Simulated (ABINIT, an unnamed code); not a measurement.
**How the form of the self-energy moves the gap of F (C2/c)**

Aim: compare treatments of exchange, screening and correlation for the gap of F (C2/c).

Main program and level: ABINIT 10.8.3; LDA and many-body steps on it, plane waves.

**1. Set-up**

It takes space group C2/c (No. 15, monoclinic). The conventional cell has a = 5.113 Å, b = 3.168 Å, c = 6.622 Å, α = 90.00°, β = 94.87°, γ = 90.00°. F has 1 F at 1.41 Å nearest.

Structure file:

```cif
data_structure
_symmetry_space_group_name_H-M 'P 1'
_symmetry_Int_Tables_number 1
_cell_length_a 3.0073
_cell_length_b 3.0073
_cell_length_c 6.6216
_cell_angle_alpha 94.138
_cell_angle_beta 94.138
_cell_angle_gamma 63.569
_cell_volume 53.43
loop_
_atom_site_label
_atom_site_type_symbol
_atom_site_fract_x
_atom_site_fract_y
_atom_site_fract_z
_atom_site_occupancy
F1 F 0.59583 0.91534 0.59796 1
F2 F 0.08466 0.40417 0.90204 1
F3 F 0.40417 0.08466 0.40204 1
F4 F 0.91534 0.59583 0.09796 1
```

The cell and positions are those that the Materials Project relaxed with its own functionals (PBE, PBE+U or r2SCAN), kept fixed.

**2. Empty states on the mesh, 4×4×2 mesh, 108 bands**

This step: ABINIT 10.8.3; DFT, LDA, plane waves, norm-conserving pseudopotentials.

The sums over transitions need many empty states on a uniform mesh; this step solves for them.

run.abi reads:

```
acell 3*1.0 Angstrom
rprim 
  2.556322424600 -1.584027248600 -0.000000000000
  2.556322424600 1.584027248600 -0.000000000000
  -0.562110604000 -0.000000000000 6.597708898900
ntypat 1
znucl 9
natom 4
typat 1 1 1 1
xred 
  0.595832880000 0.915335970000 0.597955500000
  0.084664030000 0.404167120000 0.902044500000
  0.404167120000 0.084664030000 0.402044500000
  0.915335970000 0.595832880000 0.097955500000
pp_dirpath "pseudos"
pseudos "F.upf"
ecut 36
ngkpt 4 4 2
nshiftk 1
shiftk 0 0 0
kptopt 1
chksymbreak 0
irdden 1
istwfk *1
nband 108
prtvol 0
optdriver 6
gwr_task "HDIAGO"
paral_kgb 0
occopt 1
indata_prefix "in"
outdata_prefix "out"
tmpdata_prefix "tmp"
```

The run is started by

```sh
$ OMP_NUM_THREADS=1 mpirun -n 4 abinit run.abi > log
```

What it wrote:

```text
.Version 10.8.3 of ABINIT. v10.8.2 released Aug 2026.

 Symmetries : space group C2/c (# 15); Bravais mC (1-face-center monocl.)
[... echo of the input left out ...]
== DATASET  1 ==================================================================
-   mpi_nproc: 4, omp_nthreads: 1 (-1 if OMP is not activated)

--- !DatasetInfo
iteration_state: {dtset: 1, }
dimensions: {natom: 4, nkpt: 14, mband: 108, nsppol: 1, nspinor: 1, nspden: 1, mpw: 3742, }
cutoff_energies: {ecut:  36.0, pawecutdg:  -1.0, }
[...]
Direct band gap semiconductor
 Fundamental gap:     2.348 (eV)
   VBM:    -4.080 (eV) at k: [ 0.0000E+00,  0.0000E+00,  0.0000E+00]
   CBM:    -1.732 (eV) at k: [ 0.0000E+00,  0.0000E+00,  0.0000E+00]
 Direct gap:         2.348 (eV) at k: [ 0.0000E+00,  0.0000E+00,  0.0000E+00]

== END DATASET(S) ==============================================================
================================================================================

 -outvars: echo values of variables after computation  --------
           etotal      0.0000000000E+00
            nband         108
             nkpt          14
          spgroup          15
 [... the other variables as echoed above ...]

 Calculation completed.
```

Run time: 3.4 min. Hardware: 4 MPI ranks of Arm Neoverse N1, shared host; peak memory 3.2 GiB; 14 min of CPU time.

Numbers from this step:

```yaml
gap: 2.348 eV
k_of_the_valence_top: 0, 0, 0
k_of_the_conduction_bottom: 0, 0, 0
least_direct_gap: 2.348 eV
k_points_computed: 14
lowest_point_of_the_top_converged_band_above_the_valence_top: 77.6368 eV
```

On this mesh the gap is 2.348 eV.

The density comes from a self-consistent run that is not shown.

**3. Screening, 4×4×2 mesh, 49 bands, screening to 114.3 eV**

The RPA dielectric matrix is built and inverted for each q.

This step: RPA screening on LDA, plane waves, norm-conserving pseudopotentials.

Edit run.abi of step 2 so:

```diff
@@ -22,10 +22,11 @@
 chksymbreak 0
-irdden 1
 istwfk *1
-nband 108
-prtvol 0
-optdriver 6
-gwr_task "HDIAGO"
-paral_kgb 0
 occopt 1
+irdwfk 1
+optdriver 3
+nband 49
+ecuteps 4.2
+inclvkb 2
+awtr 1
+symchi 1
 indata_prefix "in"
```

What it wrote:

```text
.Version 10.8.3 of ABINIT. v10.8.2 released Aug 2026.

 Symmetries : space group C2/c (# 15); Bravais mC (1-face-center monocl.)
[... echo of the input left out ...]
== DATASET  1 ==================================================================
-   mpi_nproc: 4, omp_nthreads: 1 (-1 if OMP is not activated)

--- !DatasetInfo
iteration_state: {dtset: 1, }
dimensions: {natom: 4, nkpt: 14, mband: 49, nsppol: 1, nspinor: 1, nspden: 1, mpw: 3742, }
cutoff_energies: {ecut:  36.0, pawecutdg:  -1.0, }
electrons: {nelect:   2.80000000E+01, charge:   0.00000000E+00, occopt:   1.00000000E+00, tsmear:   1.00000000E-02, }

 SCREENING: Calculation of the susceptibility and dielectric matrices

 Based on a program developped by R.W. Godby, V. Olevano, G. Onida, and L. Reining.
 Incorporated in ABINIT by V. Olevano, G.-M. Rignanese, and M. Torrent.
.Using double precision arithmetic ; gwpc =  8

[... cell and pseudopotentials left out ...]
--------------------------------------------------------------------------------

 ==== K-mesh for the wavefunctions ====
 Number of points in the irreducible wedge :    14
[... list of points left out ...]
 Together with  4 symmetry operations and time-reversal symmetry
 yields    32 points in the full Brillouin Zone.

 ==== Q-mesh for the screening function ====
 Number of points in the irreducible wedge :    14
[... list of points left out ...]
 Together with  4 symmetry operations and time-reversal symmetry
 yields    32 points in the full Brillouin Zone.

 setmesh: FFT mesh size selected  =    24x   24x   48
          total number of points  =        27648

 vcoul_init : cutoff-mode = AUXILIARY_FUNCTION
 q-points for optical limit:   1
     1)      0.000010    0.000020    0.000030

- screening: taking advantage of time-reversal symmetry
- Maximum band index for partially occupied states nbvw = 14
- Remaining bands to be divided among processors   nbcw = 35
- Number of bands treated by each node ~8

 Number of electrons calculated from density =   28.0000; Expected =   28.0000
 average of density, n =  0.077653
 r_s =    1.4541
 omega_plasma =   26.8804 [eV]

 calculating chi0 at frequencies [eV] :
  1    0.000000E+00    0.000000E+00
  2    0.000000E+00    2.688039E+01

--------------------------------------------------------------------------------
  q-point number  1        q = ( 0.000000, 0.000000, 0.000000) [r.l.u.]
--------------------------------------------------------------------------------
[... chi0 elements left out ...]
 For q-point:  0.000010 0.000020 0.000030
  dielectric constant =   2.0594
  dielectric constant without local fields =   2.3471

  Average fulfillment of the sum rule on Im[epsilon] for q-point    1 :     36.56  [%]
[... wings left out ...]
  q-point number  2        q = ( 0.250000, 0.000000, 0.000000) [r.l.u.]
--------------------------------------------------------------------------------
[... chi0 elements left out ...]
  Average fulfillment of the sum rule on Im[epsilon] for q-point    2 :     40.13  [%]

 [... 12 further q-points ...]
```

Run time: 38 s. Hardware: 4 MPI ranks; peak memory 0.92 GiB.

This step gave:

```
ε∞ with local fields, on this mesh, along the program's q direction : 2.059
the same without local fields                                       : 2.347
plasma frequency                                                    : 26.88 eV
plane waves in the screening matrix                                 : 155
```

Local fields lower ε∞ by 12 %. On a Γ-centred mesh this coarse the value itself is usually too large, while a short band sum pulls it down.

**4. G0W0, Godby-Needs plasmon pole**

The self-energy is evaluated for the states that the input lists, and the levels follow from it, in one-shot runs by the linearised quasiparticle equation.

This step: G0W0 on LDA, plane waves, norm-conserving pseudopotentials.

Edit run.abi of step 3 so:

```diff
@@ -25,8 +25,15 @@
 irdwfk 1
-optdriver 3
+optdriver 4
 nband 49
+gwcalctyp 0
+ecutsigx 36
+symsigma 1
+nkptgw 1
+kptgw 
+  0.0000000000 0.0000000000 0.0000000000
+bdgw 
+  13 16
 ecuteps 4.2
-inclvkb 2
-awtr 1
-symchi 1
+irdscr 1
+ppmodel 1
 indata_prefix "in"
```

What it wrote:

```text
.Version 10.8.3 of ABINIT. v10.8.2 released Aug 2026.

 Symmetries : space group C2/c (# 15); Bravais mC (1-face-center monocl.)
[... echo of the input left out ...]
== DATASET  1 ==================================================================
-   mpi_nproc: 4, omp_nthreads: 1 (-1 if OMP is not activated)

--- !DatasetInfo
iteration_state: {dtset: 1, }
dimensions: {natom: 4, nkpt: 14, mband: 49, nsppol: 1, nspinor: 1, nspden: 1, mpw: 3742, }
cutoff_energies: {ecut:  36.0, pawecutdg:  -1.0, }
electrons: {nelect:   2.80000000E+01, charge:   0.00000000E+00, occopt:   1.00000000E+00, tsmear:   1.00000000E-02, }

 SIGMA: Calculation of the GW corrections

 Based on a program developped by R.W. Godby, V. Olevano, G. Onida, and L. Reining.
 Incorporated in ABINIT by V. Olevano, G.-M. Rignanese, and M. Torrent.
.Using double precision arithmetic ; gwpc =  8

[... cell and pseudopotentials left out ...]
--------------------------------------------------------------------------------

 ==== K-mesh for the wavefunctions ====
 Number of points in the irreducible wedge :    14
[... list of points left out ...]
 Together with  4 symmetry operations and time-reversal symmetry
 yields    32 points in the full Brillouin Zone.

 ==== Q-mesh for screening function ====
 Number of points in the irreducible wedge :    14
[... list of points left out ...]
 Together with  4 symmetry operations and time-reversal symmetry
 yields    32 points in the full Brillouin Zone.

 vcoul_init : cutoff-mode = AUXILIARY_FUNCTION
 q-points for optical limit:   1
     1)      0.000010    0.000020    0.000030
 setmesh: FFT mesh size selected  =    32x   32x   72
          total number of points  =        73728

 Number of electrons calculated from density =   28.0000; Expected =   28.0000
 average of density, n =  0.077653
 r_s =    1.4541
 omega_plasma =   26.8804 [eV]

 === KS Band Gaps ===
  >>>> For spin  1
   Minimum direct gap =   2.3481 [eV], located at k-point      :   0.0000  0.0000  0.0000
   Fundamental gap    =   2.3481 [eV], Top of valence bands at :   0.0000  0.0000  0.0000
                                       Bottom of conduction at :   0.0000  0.0000  0.0000
 SIGMA fundamental parameters:
 PLASMON POLE MODEL  1
 number of plane-waves for SigmaX                 3701
 number of plane-waves for SigmaC and W            155
 number of plane-waves for wavefunctions          3701
 number of bands                                    49
 number of independent spin polarizations            1
 number of spinorial components                      1
 number of k-points in IBZ                          14
 number of q-points in IBZ                          14
 number of symmetry operations                       4
 number of k-points in BZ                           32
 number of q-points in BZ                           32
 number of frequencies for dSigma/dE                 9
 frequency step for dSigma/dE [eV]                0.25
 number of omega for Sigma on real axis              0
 max omega for Sigma on real axis  [eV]           0.00
 zcut for avoiding poles [eV]                     0.10

 EPSILON^-1 parameters (SCR file):
 dimension of the eps^-1 matrix on file            155
 dimension of the eps^-1 matrix used               155
 number of plane-waves for wavefunctions          3701
 number of bands                                    49
 number of q-points in IBZ                          14
 number of frequencies                               2
 number of real frequencies                          1
 number of imag frequencies                          1

 matrix elements of self-energy operator (all in [eV])

 Perturbative Calculation

--- !SelfEnergy_ee
iteration_state: {dtset: 1, }
kpoint     : [   0.000,    0.000,    0.000, ]
spin       : 1
KS_gap     :    2.348
QP_gap     :    8.274
Delta_QP_KS:    5.926
data: !SigmaeeData |
     Band     E0 <VxcDFT>   SigX SigC(E0)      Z dSigC/dE  Sig(E)    E-E0       E
       13  -4.139 -23.575 -32.236   5.727   0.794  -0.260 -25.904  -2.329  -6.468
       14  -4.080 -23.618 -32.282   5.725   0.794  -0.259 -25.953  -2.334  -6.415
       15  -1.732 -22.265 -15.379  -2.430   0.806  -0.241 -18.673   3.591   1.859
       16  -0.609 -24.172 -16.310  -2.840   0.788  -0.269 -20.214   3.958   3.349

== END DATASET(S) ==============================================================
================================================================================

 -outvars: echo values of variables after computation  --------
           etotal      0.0000000000E+00
            nband          49
             nkpt          14
          spgroup          15
 [... the other variables as echoed above ...]

 Calculation completed.
```

Elapsed: 4.3 s, on 4 MPI ranks; peak memory 0.61 GiB.

This step gave:

| Quantity | Value |
| --- | --- |
| G0W0 gap on the points computed | 8.274 eV |
| starting gap on the mesh | 2.348 eV |
| k of the valence top | 0, 0, 0 |
| k of the conduction bottom | 0, 0, 0 |
| Z at the valence top | 0.794 |
| Z at the conduction bottom | 0.806 |
| least direct G0W0 gap on the computed points | 8.274 eV |

The gap on the mesh goes from 2.35 eV to 8.27 eV, a correction of +5.93 eV.

**5. G0W0, Engel-Farid plasmon pole**

Edit run.abi of step 4 so:

```diff
@@ -37,3 +37,3 @@
 irdscr 1
-ppmodel 1
+ppmodel 4
 indata_prefix "in"
```

What it wrote:

```text
.Version 10.8.3 of ABINIT. v10.8.2 released Aug 2026.

 Symmetries : space group C2/c (# 15); Bravais mC (1-face-center monocl.)
[... echo of the input left out ...]
== DATASET  1 ==================================================================
-   mpi_nproc: 4, omp_nthreads: 1 (-1 if OMP is not activated)

--- !DatasetInfo
iteration_state: {dtset: 1, }
dimensions: {natom: 4, nkpt: 14, mband: 49, nsppol: 1, nspinor: 1, nspden: 1, mpw: 3742, }
cutoff_energies: {ecut:  36.0, pawecutdg:  -1.0, }
electrons: {nelect:   2.80000000E+01, charge:   0.00000000E+00, occopt:   1.00000000E+00, tsmear:   1.00000000E-02, }

 SIGMA: Calculation of the GW corrections

 Based on a program developped by R.W. Godby, V. Olevano, G. Onida, and L. Reining.
 Incorporated in ABINIT by V. Olevano, G.-M. Rignanese, and M. Torrent.
.Using double precision arithmetic ; gwpc =  8

[... cell and pseudopotentials left out ...]
--------------------------------------------------------------------------------

 ==== K-mesh for the wavefunctions ====
 Number of points in the irreducible wedge :    14
[... list of points left out ...]
 Together with  4 symmetry operations and time-reversal symmetry
 yields    32 points in the full Brillouin Zone.

 ==== Q-mesh for screening function ====
 Number of points in the irreducible wedge :    14
[... list of points left out ...]
 Together with  4 symmetry operations and time-reversal symmetry
 yields    32 points in the full Brillouin Zone.

 vcoul_init : cutoff-mode = AUXILIARY_FUNCTION
 q-points for optical limit:   1
     1)      0.000010    0.000020    0.000030
 setmesh: FFT mesh size selected  =    32x   32x   72
          total number of points  =        73728

 Number of electrons calculated from density =   28.0000; Expected =   28.0000
[...]
number of k-points in IBZ                          14
 number of q-points in IBZ                          14
 number of symmetry operations                       4
 number of k-points in BZ                           32
 number of q-points in BZ                           32
 number of frequencies for dSigma/dE                 9
 frequency step for dSigma/dE [eV]                0.25
 number of omega for Sigma on real axis              0
 max omega for Sigma on real axis  [eV]           0.00
 zcut for avoiding poles [eV]                     0.10

 EPSILON^-1 parameters (SCR file):
 dimension of the eps^-1 matrix on file            155
 dimension of the eps^-1 matrix used               155
 number of plane-waves for wavefunctions          3701
 number of bands                                    49
 number of q-points in IBZ                          14
 number of frequencies                               2
 number of real frequencies                          1
 number of imag frequencies                          1

 matrix elements of self-energy operator (all in [eV])

 Perturbative Calculation

--- !SelfEnergy_ee
iteration_state: {dtset: 1, }
kpoint     : [   0.000,    0.000,    0.000, ]
spin       : 1
KS_gap     :    2.348
QP_gap     :    8.559
Delta_QP_KS:    6.210
data: !SigmaeeData |
     Band     E0 <VxcDFT>   SigX SigC(E0)      Z dSigC/dE  Sig(E)    E-E0       E
       13  -4.139 -23.575 -32.236   5.780   0.817  -0.224 -25.929  -2.354  -6.493
       14  -4.080 -23.618 -32.282   5.782   0.817  -0.223 -25.974  -2.356  -6.436
       15  -1.732 -22.265 -15.379  -2.212   0.825  -0.213 -18.410   3.854   2.122
       16  -0.609 -24.172 -16.310  -2.559   0.808  -0.238 -19.889   4.282   3.673

== END DATASET(S) ==============================================================
================================================================================

 -outvars: echo values of variables after computation  --------
           etotal      0.0000000000E+00
            nband          49
             nkpt          14
          spgroup          15
 [... the other variables as echoed above ...]

 Calculation completed.
```

The job ended after 3.8 s (4 MPI ranks; peak memory 0.59 GiB; 15 s of CPU time).

Numbers from this step:

```yaml
g0w0_gap_on_the_points_computed: 8.558 eV
starting_gap_on_the_mesh: 2.348 eV
k_of_the_valence_top: 0, 0, 0
k_of_the_conduction_bottom: 0, 0, 0
z_at_the_valence_top: 0.817
z_at_the_conduction_bottom: 0.825
least_direct_g0w0_gap_on_the_computed_points: 8.558 eV
```

Against G0W0 in ABINIT (4×4×2 mesh, 49 bands, screening to 114.3 eV, Godby-Needs plasmon pole), the gap moves by +0.284 eV.

**6. G0W0, Hybertsen-Louie plasmon pole**

Edit run.abi of step 5 so:

```diff
@@ -37,3 +37,3 @@
 irdscr 1
-ppmodel 4
+ppmodel 2
 indata_prefix "in"
```

What it wrote:

```text
.Version 10.8.3 of ABINIT. v10.8.2 released Aug 2026.

 Symmetries : space group C2/c (# 15); Bravais mC (1-face-center monocl.)
[... echo of the input left out ...]
== DATASET  1 ==================================================================
-   mpi_nproc: 4, omp_nthreads: 1 (-1 if OMP is not activated)

--- !DatasetInfo
iteration_state: {dtset: 1, }
dimensions: {natom: 4, nkpt: 14, mband: 49, nsppol: 1, nspinor: 1, nspden: 1, mpw: 3742, }
cutoff_energies: {ecut:  36.0, pawecutdg:  -1.0, }
[...]
14  -4.080 -23.618 -32.282   5.108   0.890  -0.124 -26.784  -3.165  -7.246
       15  -1.732 -22.265 -15.379  -2.282   0.892  -0.120 -18.156   4.109   2.377
       16  -0.609 -24.172 -16.310  -2.498   0.886  -0.129 -19.421   4.751   4.142

== END DATASET(S) ==============================================================
================================================================================

 -outvars: echo values of variables after computation  --------
           etotal      0.0000000000E+00
            nband          49
             nkpt          14
          spgroup          15
 [... the other variables as echoed above ...]

 Calculation completed.
```

Run time: 4.3 s. Hardware: 4 MPI ranks; peak memory 0.6 GiB; 17 s of CPU time.

Numbers from this step:

```yaml
g0w0_gap_on_the_points_computed: 9.623 eV
starting_gap_on_the_mesh: 2.348 eV
k_of_the_valence_top: 0, 0, 0
k_of_the_conduction_bottom: 0, 0, 0
least_direct_g0w0_gap_on_the_computed_points: 9.623 eV
```

Against G0W0 in ABINIT (4×4×2 mesh, 49 bands, screening to 114.3 eV, Godby-Needs plasmon pole), the gap moves by +1.349 eV.

[end of part 1 of 2]

[Paths, hosts, dates, memory and timing lines, banners, echoed tables and standing remarks are left out of the program output.]

[Logs are printed without paths, hosts, clocks, repeated set-up lines and the standing remarks that a program may print on its own settings, such as how far it seeks lower states.]

[Runs of the session that timed out or met a known fault of the program may be left out.]

[Hosts, paths, dates, database ids (printed as entryN), source tags and the programs' standing remarks are cut or masked in the printed files.]

[G0W0 gaps are taken among the corrected bands and points alone; a level outside them can change the order at an edge.]

[Where the unnamed code stands beside ABINIT at settings called matched, ABINIT's density can come from a denser mesh and the files from another edition; pairs whose starting gaps differed by over 0.03 eV were left out, so agreement reads better than it is.]
